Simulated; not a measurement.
## Relaxing fluorite-type NbH2, an end member of the NbH2–ScH2 series (96 atoms)

Aim: bring fluorite-type NbH2, an end member of the NbH2–ScH2 series (96 atoms) to a nearby minimum of the energy and see what moves.

Main program and level: unnamed code; Kohn-Sham DFT, LDA, PAW (set soft_2), plane waves.

**1. Starting point**

The cell holds 96 atoms: 32 Nb and 64 H. Its edges and angles: a = 9.126 Å, b = 9.126 Å, c = 9.126 Å, α = 90.0°, β = 90.0°, γ = 90.0°. It derives from NbH2 (fluorite-type), repeated 2×2×2. Fluorite-type NbH2, 2 x 2 x 2 conventional cells, 0 of 32 Nb sites given to Sc at random (x = 0.000), lattice by Vegard's rule (a = 4.563 Å); every coordinate displaced by a Gaussian of 0.02 Å.

**2. Relaxation**

With the cell held, the atoms are moved downhill towards a nearby minimum.

Input file input.yaml:

```yaml
crystal:
  lattice:
    - [9.126, 0.0, 0.0]
    - [0.0, 9.126, 0.0]
    - [0.0, 0.0, 9.126]
  atoms:
    - { symbol: Nb, position: [0.00247, 0.00266, 0.99588] }
    - { symbol: H, position: [0.12294, 0.12456, 0.12682] }
    - { symbol: H, position: [0.37776, 0.37584, 0.37789] }
    - { symbol: Nb, position: [0.00224, 0.24982, 0.24703] }
    - { symbol: H, position: [0.12364, 0.38012, 0.37324] }
    - { symbol: H, position: [0.37478, 0.12557, 0.12506] }
    - { symbol: Nb, position: [0.24722, 0.99623, 0.24979] }
    - { symbol: H, position: [0.3772, 0.12736, 0.37535] }
    - { symbol: H, position: [0.12329, 0.37409, 0.12342] }
    - { symbol: Nb, position: [0.25074, 0.24862, 0.00141] }
    - { symbol: H, position: [0.37535, 0.37104, 0.12558] }
    - { symbol: H, position: [0.12456, 0.1274, 0.37848] }
    - { symbol: Nb, position: [0.99812, 0.00111, 0.50103] }
    - { symbol: H, position: [0.1241, 0.12617, 0.62166] }
    - { symbol: H, position: [0.37809, 0.37702, 0.87348] }
    - { symbol: Nb, position: [0.00211, 0.24919, 0.74725] }
    - { symbol: H, position: [0.12569, 0.37365, 0.8752] }
    - { symbol: H, position: [0.37268, 0.12747, 0.62644] }
    - { symbol: Nb, position: [0.24883, 0.99978, 0.75433] }
    - { symbol: H, position: [0.37704, 0.12511, 0.87577] }
    - { symbol: H, position: [0.1255, 0.37431, 0.62251] }
    - { symbol: Nb, position: [0.25077, 0.25, 0.49821] }
    - { symbol: H, position: [0.3732, 0.37631, 0.62682] }
    - { symbol: H, position: [0.12423, 0.12457, 0.87806] }
    - { symbol: Nb, position: [0.99832, 0.49962, 0.00117] }
    - { symbol: H, position: [0.12239, 0.62347, 0.13089] }
    - { symbol: H, position: [0.37254, 0.87615, 0.3781] }
    - { symbol: Nb, position: [0.00067, 0.74647, 0.2526] }
    - { symbol: H, position: [0.12684, 0.87659, 0.37287] }
    - { symbol: H, position: [0.37258, 0.62903, 0.1255] }
    - { symbol: Nb, position: [0.24839, 0.49905, 0.25039] }
    - { symbol: H, position: [0.37931, 0.62203, 0.37068] }
    - { symbol: H, position: [0.12379, 0.87197, 0.12697] }
    - { symbol: Nb, position: [0.24878, 0.75168, 0.00092] }
    - { symbol: H, position: [0.37776, 0.87271, 0.12716] }
    - { symbol: H, position: [0.12531, 0.6276, 0.37765] }
    - { symbol: Nb, position: [0.99405, 0.50367, 0.49727] }
    - { symbol: H, position: [0.1292, 0.62326, 0.62464] }
    - { symbol: H, position: [0.37535, 0.87527, 0.87402] }
    - { symbol: Nb, position: [0.99901, 0.7496, 0.7541] }
    - { symbol: H, position: [0.12531, 0.87228, 0.87765] }
    - { symbol: H, position: [0.37282, 0.62639, 0.62462] }
    - { symbol: Nb, position: [0.25019, 0.4983, 0.7494] }
    - { symbol: H, position: [0.37717, 0.62901, 0.86904] }
    - { symbol: H, position: [0.12388, 0.87462, 0.62789] }
    - { symbol: Nb, position: [0.24831, 0.74922, 0.50058] }
    - { symbol: H, position: [0.37668, 0.87712, 0.62704] }
    - { symbol: H, position: [0.12509, 0.6232, 0.87404] }
    - { symbol: Nb, position: [0.50084, 0.00417, 0.99674] }
    - { symbol: H, position: [0.62733, 0.12664, 0.12455] }
    - { symbol: H, position: [0.87637, 0.37627, 0.37584] }
    - { symbol: Nb, position: [0.50478, 0.24964, 0.24797] }
    - { symbol: H, position: [0.62359, 0.37171, 0.37308] }
    - { symbol: H, position: [0.87464, 0.12634, 0.12395] }
    - { symbol: Nb, position: [0.74965, 0.00125, 0.25121] }
    - { symbol: H, position: [0.87147, 0.12489, 0.37983] }
    - { symbol: H, position: [0.62218, 0.37769, 0.1231] }
    - { symbol: Nb, position: [0.75079, 0.24995, 0.99853] }
    - { symbol: H, position: [0.87592, 0.37695, 0.12371] }
    - { symbol: H, position: [0.62256, 0.12606, 0.37755] }
    - { symbol: Nb, position: [0.49787, 0.00204, 0.5005] }
    - { symbol: H, position: [0.62852, 0.12346, 0.62668] }
    - { symbol: H, position: [0.87791, 0.37641, 0.87485] }
    - { symbol: Nb, position: [0.49938, 0.24729, 0.74971] }
    - { symbol: H, position: [0.62549, 0.37556, 0.87364] }
    - { symbol: H, position: [0.87386, 0.12053, 0.62525] }
    - { symbol: Nb, position: [0.74697, 0.0004, 0.74863] }
    - { symbol: H, position: [0.87839, 0.12218, 0.87544] }
    - { symbol: H, position: [0.62338, 0.37203, 0.62407] }
    - { symbol: Nb, position: [0.74865, 0.25005, 0.50165] }
    - { symbol: H, position: [0.87341, 0.3789, 0.62487] }
    - { symbol: H, position: [0.62703, 0.12723, 0.87402] }
    - { symbol: Nb, position: [0.49689, 0.50219, 0.99766] }
    - { symbol: H, position: [0.62397, 0.62126, 0.12574] }
    - { symbol: H, position: [0.87418, 0.87774, 0.3726] }
    - { symbol: Nb, position: [0.49678, 0.75083, 0.25016] }
    - { symbol: H, position: [0.62349, 0.87861, 0.3769] }
    - { symbol: H, position: [0.87242, 0.62848, 0.12384] }
    [... 12 atom lines left out ...]
    - { symbol: Nb, position: [0.74709, 0.50386, 0.75323] }
    - { symbol: H, position: [0.87425, 0.62537, 0.87681] }
    - { symbol: H, position: [0.62399, 0.87588, 0.6215] }
    - { symbol: Nb, position: [0.75022, 0.74966, 0.50205] }
    - { symbol: H, position: [0.87523, 0.87572, 0.62562] }
    - { symbol: H, position: [0.62447, 0.62591, 0.87234] }
kpoints:
  mp_grid: { grid: [2, 2, 2] }
hamiltonian:
  xc: lda
scf:
  occupations: { method: fermi_dirac, width: 0.05 }
output:
  forces: true
relax:
  f_tol: 0.03
  max_steps: 41
```

On the command line:

```bash
dft run input.yaml --threads 4 --pin off --max-ram 8192MiB --backend cpu --events-out ev --progress --plain --runs-dir out
```

Numbers of over 12 decimals in the logs are rounded to 6 here.

Output:

```text
Engine: dft, aarch64-unknown-linux-gnu
Pseudopotentials: kind: paw
Pseudopotential: Nb, paw, valence charge 13, recommended cutoff 420 eV (normal), Nb.paw
Pseudopotential: H, paw, valence charge 1, recommended cutoff 420 eV (normal), H.paw
[... 3 lines on functional and potentials left out ...]
Crystal: 96 atoms, lattice volume = 760.049 Å³
Basis set: ecut = 420 eV, 14795 PW (Γ)
Bands: 336, of which v1, the nominal top of the filled ones, is band 240 counted from 1 (239 counted from 0)
Symmetry: 1 space group operations
Space group: P1 (ITA 1), of the structure as read, at distance tolerance 9.1e-5 Å
k-points: 8
[... 6 lines on functional and potentials left out ...]
Initial density: superposition of atomic densities (neutral atoms: chi_scale 0, normalization atom), corrected by the library's trained network
Initial wavefunctions: pseudopotential atomic-orbital guess
Functional: x = slater, c = lda
SCF iter   1: F=—  HF=-143194.396341 eV  |F-HF|=—  |Δ(HF+E_count)|=         —  Δρ=1.05e-2  dr2=5.33e-1  ethr=1.77e-3  ⟨swp⟩=5.4  Hψ=10286  notcnv=0  defer=83
preconditioner: auto → Kerker (q_TF=auto, 2.527 Å⁻¹)  [metal: Δε(μ)=0.005 eV  Ē_g=7.004 eV  σ=0.050 eV  W_gap=0.02  n_scr=202 (ndim 8)  ℏωp=20.2 eV  f_vac=0.000  D(μ)=60.83/eV (n_scr^D=738)]
SCF iter   2: F=—  HF=-143194.263775 eV  |F-HF|=—  |Δ(HF+E_count)|=   1.33e-1  Δρ=5.73e-3  dr2=1.65e-1  ethr=1.11e-4  ⟨swp⟩=1.0  Hψ=3096  notcnv=0  defer=273
SCF iter   3: F=—  HF=-143194.205396 eV  |F-HF|=—  |Δ(HF+E_count)|=   5.84e-2  Δρ=4.70e-4  dr2=1.34e-3  ethr=3.44e-5  ⟨swp⟩=2.0  Hψ=2866  notcnv=0  defer=273
SCF iter   4: F=—  HF=-143194.206977 eV  |F-HF|=—  |Δ(HF+E_count)|=   1.58e-3  Δρ=1.06e-4  dr2=5.32e-5  ethr=2.80e-7  ⟨swp⟩=2.0  Hψ=3220  notcnv=0  defer=273
iter 5 did not close the SCF: its close was put off for the readings that it lacked (scf_convergence_deferred on its scf_iter line)
SCF iter   5: F=-143194.206971 eV  HF=-143194.206972 eV  |F-HF|=1.40e-6  |Δ(HF+E_count)|=   4.98e-6  Δρ=1.95e-5  dr2=3.91e-6  ethr=1.11e-8  ⟨swp⟩=2.0  Hψ=3008  notcnv=0  defer=273
SCF iter   6: F=-143194.206971 eV  HF=-143194.206971 eV  |F-HF|=5.36e-8  |Δ(HF+E_count)|=   7.41e-7  Δρ=4.65e-6  dr2=1.67e-7  ethr=8.15e-10  ⟨swp⟩=1.0  Hψ=5863  notcnv=0
SCF 1 converged in 6 iterations: F = -143194.206971 eV  dr2 = 1.67e-7
  greatest PAW one-centre occupation: 0.997 electrons in one spin orbital (limit 2), on the Nb atom at site 81 (counted from 0), in its partial waves of l = 0
relax step   1: F+E_penalty+E_count = -143194.20697118 eV  Δ(F+E_penalty+E_count) = +0.000e0 eV  max|allowed force component| = 6.764e-1 eV/Å  Δτ_max = 0.0000 Å  (6 SCF iters, dr2 threshold 2.25e-5 eV, accepted)
[...]
relax step   2: F+E_penalty+E_count = -143194.40335875 eV  Δ(F+E_penalty+E_count) = -1.964e-1 eV  max|allowed force component| = 3.989e-1 eV/Å  Δτ_max = 0.1184 Å  (6 SCF iters, dr2 threshold 2.86e-5 eV, accepted)
[...]
relax step   3: F+E_penalty+E_count = -143194.57277488 eV  Δ(F+E_penalty+E_count) = -1.694e-1 eV  max|allowed force component| = 1.069e-2 eV/Å  Δτ_max = 0.0560 Å  (6 SCF iters, dr2 threshold 9.94e-6 eV, accepted)
[...]
relax step   4: F+E_penalty+E_count = -143194.57277493 eV  Δ(F+E_penalty+E_count) = -5.009e-8 eV  max|allowed force component| = 1.065e-2 eV/Å  Δτ_max = 0.0000 Å  (6 SCF iters, accepted)
SCF converged after 6 iterations
Free energy (F): -143194.572775 eV
Harris-Foulkes:  -143194.572775 eV  (|F-HF|=5.82e-11)
Internal energy: -143194.071855 eV  (E = F + TS)
E sigma→0 (E₀):  -143194.322315 eV
Entropy (-TS):   -0.500920 eV (-5.218 meV/atom)
Fermi energy:    14.959654 eV
--- Per-component energies (eV) ---
  E_band       = -3425.178250
  E_kinetic    = 13539.607991
  E_local      = -25970.046512  (includes V_loc(G=0)·N_el)
  E_nonlocal   = 4059.662494
  E_hartree    = 8051.145349
  E_xc         = -6174.737458
  E_vxc        = -7579.611518  (∫ρ·V_xc dr)
  E_paw        = -94911.487866  (= ΣΔE_a)
  E_vpaw       = -3577.005633  (= ΣTr[D̂ρ^β])
  E_aug_tail   = -0.075776  (compensation charges beyond the density's cutoff)
  E_ewald      = -41801.762297
  E_core_change = 13.622219  (= ΣΔE_core)
  E_smearing   = -0.500920  (= −TS)
  E_closure    = -0.000000  (closes the sum)
  Σ components = -143194.572775   (vs F -143194.572775, Δ=0.00e0)
--- Forces (eV/Å), atoms counted from 1 ---
  atom   1  Nb    -0.00324250    -0.00282425     0.00021489
  atom   2  H     -0.00004368    -0.00037035    -0.00180364
  atom   3  H      0.00460307    -0.00073767    -0.00203595
  atom   4  Nb     0.00219731    -0.00128653    -0.00622669
  atom   5  H     -0.00287273     0.00205450     0.00003269
  atom   6  H      0.00144826    -0.00161379    -0.00121705
  atom   7  Nb    -0.00199321     0.00180059     0.00113386
  atom   8  H      0.00169838     0.00166024    -0.00422845
  atom   9  H      0.00040190     0.00032479    -0.00188229
  atom  10  Nb     0.00165965     0.00105121     0.00224843
  atom  11  H      0.00178949    -0.00215500     0.00143614
  atom  12  H      0.00118163    -0.00235294     0.00081970
  atom  13  Nb     0.00066278     0.00056065     0.00408523
  atom  14  H      0.00217158    -0.00015922    -0.00408293
[...]
atom  95  H      0.00012785     0.00065734     0.00343856
  atom  96  H     -0.00147084     0.00118113     0.00123997
  max |Σ_I F_I| component: 5.48e-6 eV/Å
--- Relaxed structure (4 steps of the walk, 4 accepted, 0 SCFs on fresh bases) ---
  F+E_penalty+E_count = -143194.57277493 eV   max|allowed force component| = 1.065e-2 eV/Å
  atoms:
    - { symbol: Nb, position: [-0.000190251, 0.00028782, 1.000130] }
    - { symbol: H, position: [0.124727, 0.125290, 0.125248] }
    - { symbol: H, position: [0.374464, 0.375258, 0.375211] }
    - { symbol: Nb, position: [-0.000258987, 0.250280, 0.250270] }
[...]
- { symbol: H, position: [0.624957, 0.625134, 0.875058] }
```

Run time: 2.2 min. Hardware: 4 threads of Arm Neoverse V2, shared host; peak memory 5.2 GiB.

The steps of the relaxation:

| step | energy less that of the first step (eV) | largest force component (eV/Å) |
| --- | --- | --- |
| 1 | 0.0000 | 0.6764 |
| 2 | -0.1964 | 0.3989 |
| 3 | -0.3658 | 0.0107 |
| 4 | -0.3658 | 0.0107 |

The atoms that moved most (Å):

| atom | dx | dy | dz | length |
| --- | --- | --- | --- | --- |
| H44 | -0.021 | -0.035 | 0.057 | 0.070 |
| Nb37 | 0.054 | -0.032 | 0.025 | 0.067 |
| H32 | -0.043 | 0.030 | 0.040 | 0.066 |
| H26 | 0.022 | 0.017 | -0.053 | 0.060 |
| H56 | 0.030 | 0.004 | -0.044 | 0.053 |
| Nb52 | -0.046 | 0.006 | 0.021 | 0.051 |
| Nb1 | -0.024 | -0.022 | 0.039 | 0.051 |
| Nb91 | 0.025 | -0.033 | -0.029 | 0.051 |

The relaxation changed the energy by -3.81 meV/atom, and atoms moved by 0.034 Å r.m.s., 0.07 Å at most.

**3. Structure statistics after relaxation**

Density 6.64 g/cm³, 7.917 Å³ an atom.

g(r), total and by pair (bins of 0.1 Å):

| r (Å) | total | H-H | H-Nb | Nb-Nb |
| --- | --- | --- | --- | --- |
| 1.85 | 0.00 | 0.00 | 0.00 | 0.00 |
| 1.95 | 8.61 | 0.00 | 19.40 | 0.00 |
| 2.05 | 0.00 | 0.00 | 0.00 | 0.00 |
| 2.15 | 0.00 | 0.00 | 0.00 | 0.00 |
| 2.25 | 4.87 | 11.00 | 0.00 | 0.00 |
| 2.35 | 0.00 | 0.00 | 0.00 | 0.00 |
| 2.45 | 0.00 | 0.00 | 0.00 | 0.00 |
| 2.55 | 0.00 | 0.00 | 0.00 | 0.00 |
| 2.65 | 0.00 | 0.00 | 0.00 | 0.00 |
| 2.75 | 0.00 | 0.00 | 0.00 | 0.00 |
| 2.85 | 0.00 | 0.00 | 0.00 | 0.00 |
| 2.95 | 0.00 | 0.00 | 0.00 | 0.00 |
| 3.05 | 0.00 | 0.00 | 0.00 | 0.00 |
| 3.15 | 0.00 | 0.00 | 0.00 | 0.00 |
| 3.25 | 7.27 | 10.90 | 0.00 | 21.80 |
| 3.35 | 0.00 | 0.00 | 0.00 | 0.00 |
| 3.45 | 0.00 | 0.00 | 0.00 | 0.00 |
| 3.55 | 0.00 | 0.00 | 0.00 | 0.00 |
| 3.65 | 0.00 | 0.00 | 0.00 | 0.00 |
| 3.75 | 7.07 | 0.00 | 15.90 | 0.00 |
| 3.85 | 0.00 | 0.00 | 0.00 | 0.00 |
| 3.95 | 2.13 | 4.79 | 0.00 | 0.00 |
| 4.05 | 0.00 | 0.00 | 0.00 | 0.00 |
| 4.15 | 0.00 | 0.00 | 0.00 | 0.00 |
| 4.25 | 0.00 | 0.00 | 0.00 | 0.00 |
| 4.35 | 0.00 | 0.00 | 0.00 | 0.00 |
| 4.45 | 0.00 | 0.00 | 0.00 | 0.00 |
| 4.55 | 1.81 | 2.71 | 0.00 | 5.42 |
| 4.65 | 0.00 | 0.00 | 0.00 | 0.00 |
| 4.75 | 0.00 | 0.00 | 0.00 | 0.00 |
| 4.85 | 0.00 | 0.00 | 0.00 | 0.00 |
| 4.95 | 4.07 | 0.00 | 9.16 | 0.00 |
| 5.05 | 0.34 | 0.76 | 0.00 | 0.00 |
| 5.15 | 3.51 | 7.89 | 0.00 | 0.00 |
| 5.25 | 0.00 | 0.00 | 0.00 | 0.00 |
| 5.35 | 0.00 | 0.00 | 0.00 | 0.00 |
| 5.45 | 0.00 | 0.00 | 0.00 | 0.00 |
| 5.55 | 4.86 | 7.30 | 0.00 | 14.60 |
| 5.65 | 0.00 | 0.00 | 0.00 | 0.00 |
| 5.75 | 0.00 | 0.00 | 0.00 | 0.00 |
| 5.85 | 0.00 | 0.00 | 0.00 | 0.00 |
| 5.95 | 3.83 | 0.00 | 8.61 | 0.00 |
| 6.05 | 0.00 | 0.00 | 0.00 | 0.00 |
| 6.15 | 0.00 | 0.00 | 0.00 | 0.00 |

Bonds by pair of elements; cutoffs follow the first minimum of g(r), held within bounds set by covalent radii, and pairs that aren't listed don't count as bonded:

| pair A-B | cutoff (Å) | bonds | mean length (Å) | spread (Å) | shortest (Å) | B about A | A about B |
| --- | --- | --- | --- | --- | --- | --- | --- |
| H-Nb | 2.54 | 256 | 1.98 | 0.001 | 1.97 | 4 | 8 |

How many atoms have how many bonded neighbours:

| element | mean | 4 | 8 |
| --- | --- | --- | --- |
| H | 4 | 64 | 0 |
| Nb | 8 | 0 | 32 |

Bond angles (no mean is given where the spread exceeds 20°):

| angle | count | mean (°) | spread (°) |
| --- | --- | --- | --- |
| H-Nb-H | 896 | - | - |
| Nb-H-Nb | 384 | 110 | 0 |

First main peaks of g(r), for some of the pairs, lie near 2.27 Å (H-H), 1.98 Å (H-Nb) and 3.23 Å (Nb-Nb). Counting bonds as in the table, all H atoms have 4 and all Nb atoms have 8 bonded neighbours.

(Continued in part 2 of 2.)

[Logs are printed without paths, hosts, clocks, repeated set-up lines and the standing remarks that a program may print on its own settings, such as how far it seeks lower states.]

[Hosts, paths, dates, database ids (printed as entryN), source tags and the programs' standing remarks are cut or masked in the printed files.]
